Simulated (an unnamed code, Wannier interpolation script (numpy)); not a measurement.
# ZrH: Hall response under strain

How sensitive is the Hall response of ZrH to the lattice?

Main program and level: unnamed code; LDA, plane waves, spinors with spin–orbit coupling; Wannier interpolation.

### Step 1. The structure

Symmetry: I-4m2, No. 119, tetragonal system. Conventional cell: a = 3.288 Å, b = 3.288 Å, c = 5.009 Å, α = 90.00°, β = 90.00°, γ = 90.00°. Zr has 4 H at 2.07 Å nearest. H has 4 Zr at 2.07 Å nearest. Farther neighbours are not listed.

The cell is taken from the Materials Project. The cell comes from a database of computed structures and need not be a phase that has been made.

### Step 2. The state with spin–orbit coupling, the unnamed code

A spin Hall current needs spin–orbit coupling here, so the states are spinors from the start. The run fixes the density and the energy scale for the windows of the Wannier step. A path through the zone is solved too, as a test for the model.

input.yaml reads:

```yaml
crystal:
  lattice:
    - [-1.643908, 1.643908, 2.504399]
    - [1.643908, -1.643908, 2.504399]
    - [1.643908, 1.643908, -2.504399]
  atoms:
    - { symbol: Zr, position: [0.0, 0.0, 0.0] }
    - { symbol: H, position: [0.75, 0.25, 0.5] }
kpoints:
  mp_grid: { grid: [9, 9, 9] }
  band_path:
    path:
      - [0.0, 0.0, 0.0]
      - [0.0, 0.0, 0.5]
      - [0.25, 0.25, 0.25]
      - [0.0, 0.5, 0.0]
      - [0.0, 0.0, 0.0]
      - [0.5, 0.5, -0.5]
    npoints: 15
scf:
  occupations: { method: fermi_dirac, width: 0.05 }
  n_extra_bands: 17
  max_iter: 120
hamiltonian:
  xc: lda
magnetization:
  noncollinear: true
  spin_orbit: true
output:
  write_bands: true
  eigenvalues: true
checkpoint:
  write: ck
```

The run is started by

```sh
dft run input.yaml --threads 4 --pin off --max-ram 9216MiB --backend cpu --events-out ev --progress --plain --runs-dir out
```

Numbers of over 12 decimals in the logs are rounded to 6 here.

The program printed:

```text
scf.n_extra_bands = 17 over 13 filled bands (N_el = 13.0): the run solves 30 bands
Engine: dft, x86_64-unknown-linux-gnu
Pseudopotentials: kind: paw_fr
Pseudopotential: Zr, paw_fr, valence charge 12, recommended cutoff 420 eV (normal), Zr.paw#standard-fr
Pseudopotential: H, paw_fr, valence charge 1, recommended cutoff 420 eV (normal), H.paw#standard-fr
Functional definition: SPW92
[...]
k-point 0: bands = [... 9 lower, 4.0280, 11.9484, 11.9484, 12.5527, 12.5527, 12.6065, 12.6065, 14.0760, ... 13 higher]
  k-point 1: bands = [... 9 lower, 4.3999, 11.5857, 11.5898, 12.2586, 12.2602, 12.7728, 12.7758, 14.1167, ... 13 higher]
  k-point 2: bands = [... 9 lower, 5.3089, 10.3211, 10.3222, 13.0740, 13.0786, 13.1930, 13.2059, 13.3890, ... 13 higher]
  k-point 74: bands = [... 9 lower, 6.6149, 9.3160, 9.3169, 11.7232, 11.7452, 15.7314, 15.7483, 16.2483, ... 13 higher]
[key lines of the parts left out:]
SCF converged after 6 iterations
Magnetization: |M| = 0.0000 μB,  M = (+0.0000, +0.0000, +0.0000) μB
Free energy (F): -4094.647669 eV
Fermi energy:    11.802047 eV
```

Wall time 4.8 s (4 threads of Intel Xeon Platinum 8488C (Sapphire Rapids), shared host); peak memory 0.52 GiB; 14 s of CPU time.

Read from the output:

| Property | Result |
| --- | --- |
| Fermi energy | 11.80 eV |

The run, held to time reversal, converged; its Fermi energy lies at 11.80 eV on this program's zero.

### Step 3. The Wannier set

The dense sums are done on a tight-binding model made from this coarse mesh. The frozen window covers the Fermi energy, where the model has to be best; the outer window reaches high to give the trial orbitals states to project on.

Trial orbitals: Zr 5s, Zr 5p, Zr 4d and H 1s (20 spinor functions). The windows are counted from the Fermi energy of the run before: outer to 43.8 eV above it, frozen to 3.0 eV.

input.yaml, the sections that differ from step 2:

```yaml
kpoints:
  mp_grid: { grid: [9, 9, 9] }
checkpoint:
  read: ck
output:
  wannier:
    kmesh: [6, 6, 6]
    projections:
      - { species: Zr, l: s, shell: 5 }
      - { species: Zr, l: p, shell: 5 }
      - { species: Zr, l: d, shell: 4 }
      - { species: H, l: s, shell: 1 }
    seedname: w
    disentanglement: { window: [3.88, 55.61], frozen_window: [3.88, 14.8] }
# crystal, scf, hamiltonian, magnetization: as in step 2
```

The program printed:

```text
Zr: the file doesn't list 5p, so it is added from the neutral free atom; the dataset's partial waves leave at most 3.6e-4 of an orbital's norm unspanned inside its sphere
[...]
Crystal: 2 atoms, lattice volume = 27.072 Å³
Basis set: ecut = 420 eV, 549 PW (Γ)
Bands: 30, of which v1, the nominal top of the filled ones, is band 13 counted from 1 (12 counted from 0)
[...]
k-point 0: bands = [... 9 lower, 4.0280, 11.9484, 11.9484, 12.5527, 12.5527, 12.6065, 12.6065, 14.0761, ... 13 higher]
  k-point 1: bands = [... 9 lower, 4.3999, 11.5857, 11.5898, 12.2587, 12.2602, 12.7728, 12.7758, 14.1167, ... 13 higher]
  k-point 2: bands = [... 9 lower, 5.3089, 10.3211, 10.3222, 13.0740, 13.0787, 13.1931, 13.2059, 13.3890, ... 13 higher]
  k-point 74: bands = [... 9 lower, 6.6149, 9.3160, 9.3169, 11.7233, 11.7453, 15.7315, 15.7484, 16.2484, ... 13 higher]
[key lines of the parts left out:]
SCF converged after 2 iterations
Magnetization: |M| = 0.0000 μB,  M = (+0.0000, +0.0000, +0.0000) μB
Free energy (F): -4094.647669 eV
Fermi energy:    11.802082 eV
```

Elapsed: 14 s, on 4 threads; peak memory 0.89 GiB.

The run wrote the overlaps, projections and energies for the next step.

### Step 4. Sums over the zone

Now the model is summed over the zone. Several meshes show the convergence; the finer ones use the symmetry of the state to skip equivalent points.

A script picks the subspace from the projections, lowers the spread by a short descent, and takes spin and orbital operators from the orthonormalised projections. Pairs of states closer than 0.02 eV are damped in the spin and orbital sums (the key broadening serves the optics alone). Meshes are rounded to multiples of the Wannier mesh, and the results are averaged over the point group, which imposes its zeros and equalities. The tops of the windows are set anew from the energies on the Wannier mesh. The key l_leaves_out drops the listed p shells from the orbital operator. 

berry.in reads:

```
seed = w
model = projections
fermi_energy = 11.80205
temperature = 300
threads = 4
electrons = 5
meshes = 30 30 30  66 66 66  96 96 96
reduce_mesh = true
outer_window = 3.88 55.04
frozen_window = 3.88 14.80
subspace_iterations = 15
spread_steps = 150
start = atomic
l_leaves_out = 2  # p shells of the metals
broadening = 0.1
plane = -0.5 -0.5 -0.0  1 0 0  0 1 0
plane_points = 61
node_window = 0.2
node_mesh = 14
bands_file = bands.tsv
path = 0 0 0  0 -0 0.5  0.25 0.25 0.25  0 0.5 -0  0 0 0  0.5 0.5 -0.5
check_window = 1.5
```

The run is started by

```sh
python berry.py berry.in
```

The program printed:

```text
Wannier interpolation of Berry-phase quantities

 bands 66, functions 20, k-points 216 (6 6 6), neighbours 10
 states in the outer window: 50 to 57; frozen: 6 to 12
 subspace: Omega_I = 19.5390 A^2 after 15 iterations; least singular value of the projections 8.28e-02; spread descent 150 steps; share on the trial orbitals 0.9825
 total spread 24.5388 A^2
   n      centre (A)                     spread (A^2)
   1   -0.1409    0.0324    0.8660     1.2800
   2    0.0771    0.0625    0.8353     1.2903
   3    0.0212    0.2743   -0.7975     1.2900
   4   -0.0519    0.3016   -0.7413     1.3003
   5    0.6399    0.5287    0.1501     1.2897
   6   -0.6213    0.5658    0.1212     1.2816
[...]
sums are averaged over 16 operations of the point group (8 with time reversal)
 Fermi level of the model for 5 electrons at 300 K: 11.7806 eV (-21 meV from the typed one)

 bands on the path within 1.5 eV of the Fermi level: miss against the run's own, r.m.s. 7.5 meV, largest 40 meV (611 levels)
 model ready after 29 s

 anomalous Hall conductivity at the Fermi level (S/cm)
   mesh            T = 0: yz          zx          xy    |  T: yz          zx          xy       seconds   points summed
   30   30   30          0.0         0.0         0.0  |         0.0         0.0         0.0       7.3     27000
   66   66   66          0.0         0.0         0.0  |         0.0         0.0         0.0       5.9     27216
   96   96   96          0.0         0.0         0.0  |         0.0         0.0         0.0      18.4     75384
 mesh 30 30 30: spin Hall z:xy x:yz y:zx     -73.7    -125.1    -109.3; orbital    3032.3    2185.3    2941.7; Nernst   0.000   0.000   0.000
 mesh 66 66 66: spin Hall z:xy x:yz y:zx     -77.2    -121.2    -102.9; orbital    3033.1    2185.7    2942.1; Nernst   0.000   0.000   0.000
 mesh 96 96 96: spin Hall z:xy x:yz y:zx     -77.5    -120.9    -101.9; orbital    3033.1    2185.6    2941.9; Nernst   0.000   0.000   0.000
 largest part removed by the averaging on the shifted mesh 30 30 30 (noise of model and mesh): ahc 5, shc 8, ohc 9

 at the Fermi level, T = 300 K: states below 5.000, density of states 1.528 /eV a cell
[...]
plasma energies xx yy zz (eV):    4.023    4.023    5.315
[...]
spin Hall conductivity ((hbar/e) S/cm); rows current, columns field
   x         0.0        0.0        0.0
             0.0        0.0     -120.9
             0.0      101.9        0.0
   y         0.0        0.0      120.9
             0.0        0.0        0.0
          -101.9        0.0        0.0
   z         0.0      -77.5        0.0
            77.5        0.0        0.0
             0.0        0.0        0.0
 orbital (atom-centred) Hall conductivity ((hbar/e) S/cm); rows current, columns field
   x         0.0        0.0        0.0
             0.0        0.0     2185.6
             0.0    -2941.9        0.0
   y         0.0        0.0    -2185.6
             0.0        0.0        0.0
          2941.9        0.0        0.0
   z         0.0     3033.1        0.0
         -3033.1        0.0        0.0
             0.0        0.0        0.0
 Berry curvature dipole D_ab:   0.0000  -0.0373   0.0000  -0.0373   0.0000   0.0000   0.0000   0.0000   0.0000

[...]
curvature map on 61 x 61 points: largest |Omega| x y z (A^2)       10.8       11.6        8.0

 touching points of neighbouring bands within 0.2 eV: 6 found (1 s; the search isn't exhaustive)
    k (fractional)              lower band  E-EF (eV)  Chern number
   0.0162   0.0129  -0.0143        3       0.153 line or unresolved
   0.4986   0.0549  -0.0185        5       0.199 line or unresolved
  -0.3333  -0.3333   0.3333        5      -0.056 line or unresolved
   0.3333   0.3333  -0.3333        5      -0.056 line or unresolved
  -0.5000  -0.5000   0.5000        5       0.077 line or unresolved
  -0.4162  -0.4353   0.4299        5      -0.012 line or unresolved

 done after 64 s
```

Elapsed: 64 s, on 4 threads; peak memory 0.73 GiB.

Counting electrons on the dense mesh moves the Fermi energy by -21 meV from the typed one; the mesh and smearing of the self-consistent run and the miss of the model all enter. All sums of the script use the moved value.

The model follows the run's bands within 1.5 eV of the Fermi energy to 7.5 meV r.m.s. and 40 meV at worst, inside the 50 and 400 meV that were set as limits.

On the meshes from coarse to fine the spin Hall component z:xy at 300 K reads -74, -77 and -78 (hbar/e) S/cm. The last step changes it by under 1 %, so at the Fermi energy the sum has settled for this model.

T = 300 K, mesh [96, 96, 96]. The spin Hall conductivity by shift of the Fermi energy, zero at the neutral filling; values in (hbar/e) S/cm:

```
shift of the Fermi energy (eV)   z:xy   x:yz   y:zx
                         -1.50   71.9   80.5   39.5
                         -1.35   85.4     99   45.9
                         -1.20   89.4    111   50.8
                         -1.05   75.5    108   31.3
                         -0.95   81.3    104   28.5
                         -0.80    155    116   29.4
                         -0.65  -22.1   66.4     64
                         -0.50  -92.9  -50.2   22.7
                         -0.35   -144  -98.7  -60.4
                         -0.20   -130   -115   -124
                         -0.05  -87.1   -118   -111
                          0.00  -77.5   -121   -102
                          0.05    -71   -124  -99.4
                          0.20  -85.1   -160   -147
                          0.35   -157   -243   -263
                          0.50   -375   -357   -363
                          0.65   -512   -410   -436
                          0.80   -610   -428   -477
                          0.95   -525   -560   -619
                          1.05   -473   -472   -524
                          1.20   -394   -211   -253
                          1.35   -292   -109   -173
                          1.50  -28.5  -71.8   -129
```

### Step 5. Self-consistent run, the unnamed code

The cell is changed (volume strain +0.060, counted from the unstrained cell), and the chain is run anew.

The cell differs from the one that the last finished run ended in (a 3.417 → 3.484 Å, b 3.417 → 3.484 Å, c 3.417 → 3.484 Å).

input.yaml, the sections that differ from step 3:

```yaml
crystal:
  lattice:
    - [-1.67614968, 1.67614968, 2.55351733]
    - [1.67614968, -1.67614968, 2.55351733]
    - [1.67614968, 1.67614968, -2.55351733]
  atoms:
    - { symbol: Zr, position: [0.0, 0.0, 0.0] }
    - { symbol: H, position: [0.75, 0.25, 0.5] }
kpoints:
  mp_grid: { grid: [9, 9, 9] }
  band_path:
    path:
      - [0.0, 0.0, 0.0]
      - [0.0, 0.0, 0.5]
      - [0.25, 0.25, 0.25]
      - [0.0, 0.5, 0.0]
      - [0.0, 0.0, 0.0]
      - [0.5, 0.5, -0.5]
    npoints: 15
output:
  write_bands: true
  eigenvalues: true
checkpoint:
  write: ck
# scf, hamiltonian, magnetization: as in step 3
```

The run is started by

```sh
dft run input.yaml --threads 4 --pin off --max-ram 9216MiB --backend cpu --events-out ev --progress --plain --runs-dir out
```

The program printed:

```text
[...]
Crystal: 2 atoms, lattice volume = 28.696 Å³
Basis set: ecut = 420 eV, 549 PW (Γ)
Bands: 30, of which v1, the nominal top of the filled ones, is band 13 counted from 1 (12 counted from 0)
Symmetry: 8 space group operations + 8 with time reversal
[...]
k-points: 75 of 729 (time reversal used)
Projection manifold: j_resolved (fully-relativistic pseudo-atomic orbitals)
[...]
k-point 0: bands = [... 9 lower, 3.4116, 11.1376, 11.1376, 11.7044, 11.7044, 11.7584, 11.7584, 13.1144, ... 13 higher]
  k-point 1: bands = [... 9 lower, 3.7603, 10.8059, 10.8101, 11.4236, 11.4253, 11.9105, 11.9136, 13.1540, ... 13 higher]
  k-point 2: bands = [... 9 lower, 4.6267, 9.6067, 9.6079, 12.1916, 12.1975, 12.2991, 12.3097, 12.4837, ... 13 higher]
  k-point 74: bands = [... 9 lower, 5.9407, 8.6573, 8.6579, 10.8632, 10.8829, 14.6409, 14.6580, 15.1039, ... 13 higher]
[key lines of the parts left out:]
SCF converged after 6 iterations
Magnetization: |M| = 0.0000 μB,  M = (+0.0000, +0.0000, +0.0000) μB
Free energy (F): -4094.551775 eV
Fermi energy:    10.993095 eV
```

Wall time 3.6 s (4 threads); peak memory 0.53 GiB.

Numbers from this step:

* Fermi energy: 10.99 eV

The run, held to time reversal, converged; its Fermi energy lies at 10.99 eV on this program's zero.

### Step 6. Wannier functions

The Wannier step is made anew for this run.

Trial orbitals: Zr 5s, Zr 5p, Zr 4d and H 1s (20 spinor functions). The windows are counted from the Fermi energy of the run before: outer to 42.1 eV above it, frozen to 3.0 eV.

input.yaml, the sections that differ from step 5:

```yaml
kpoints:
  mp_grid: { grid: [9, 9, 9] }
checkpoint:
  read: ck
output:
  wannier:
    kmesh: [6, 6, 6]
    projections:
      - { species: Zr, l: s, shell: 5 }
      - { species: Zr, l: p, shell: 5 }
      - { species: Zr, l: d, shell: 4 }
      - { species: H, l: s, shell: 1 }
    seedname: w
    disentanglement: { window: [3.26, 53.13], frozen_window: [3.26, 13.99] }
# crystal, scf, hamiltonian, magnetization: as in step 5
```

The program printed:

```text
[...]
Crystal: 2 atoms, lattice volume = 28.696 Å³
Basis set: ecut = 420 eV, 549 PW (Γ)
Bands: 30, of which v1, the nominal top of the filled ones, is band 13 counted from 1 (12 counted from 0)
Symmetry: 8 space group operations + 8 with time reversal
[...]
k-points: 75 of 729 (time reversal used)
Projection manifold: j_resolved (fully-relativistic pseudo-atomic orbitals)
[...]
k-point 0: bands = [... 9 lower, 3.4116, 11.1376, 11.1376, 11.7044, 11.7044, 11.7584, 11.7584, 13.1144, ... 13 higher]
  k-point 1: bands = [... 9 lower, 3.7603, 10.8059, 10.8102, 11.4237, 11.4253, 11.9106, 11.9136, 13.1541, ... 13 higher]
  k-point 2: bands = [... 9 lower, 4.6267, 9.6067, 9.6079, 12.1917, 12.1976, 12.2992, 12.3098, 12.4837, ... 13 higher]
  k-point 74: bands = [... 9 lower, 5.9408, 8.6573, 8.6579, 10.8632, 10.8829, 14.6410, 14.6581, 15.1040, ... 13 higher]
[key lines of the parts left out:]
SCF converged after 2 iterations
Magnetization: |M| = 0.0000 μB,  M = (+0.0000, +0.0000, +0.0000) μB
Free energy (F): -4094.551775 eV
Fermi energy:    10.993129 eV
```

It took 14 s on 4 threads; peak memory 0.9 GiB; 37 s of CPU time.

The run wrote the overlaps, projections and energies for the next step.

(Part 1 of 2 ends here.)

[Logs and program files are shortened in this print: banners, set-up blocks, solver, clock and traceback lines can be left out without a mark of their own.]

[Logs are printed without paths, hosts, clocks, repeated set-up lines and the standing remarks that a program may print on its own settings, such as how far it seeks lower states.]

[Hosts, paths, dates, database ids (printed as entryN), source tags and the programs' standing remarks are cut or masked in the printed files.]

[Where a cell is said to come from a database of computed structures, the database is the Materials Project.]

[Lattice constants of own cells that a recipe calls measured were typed without a cited source.]
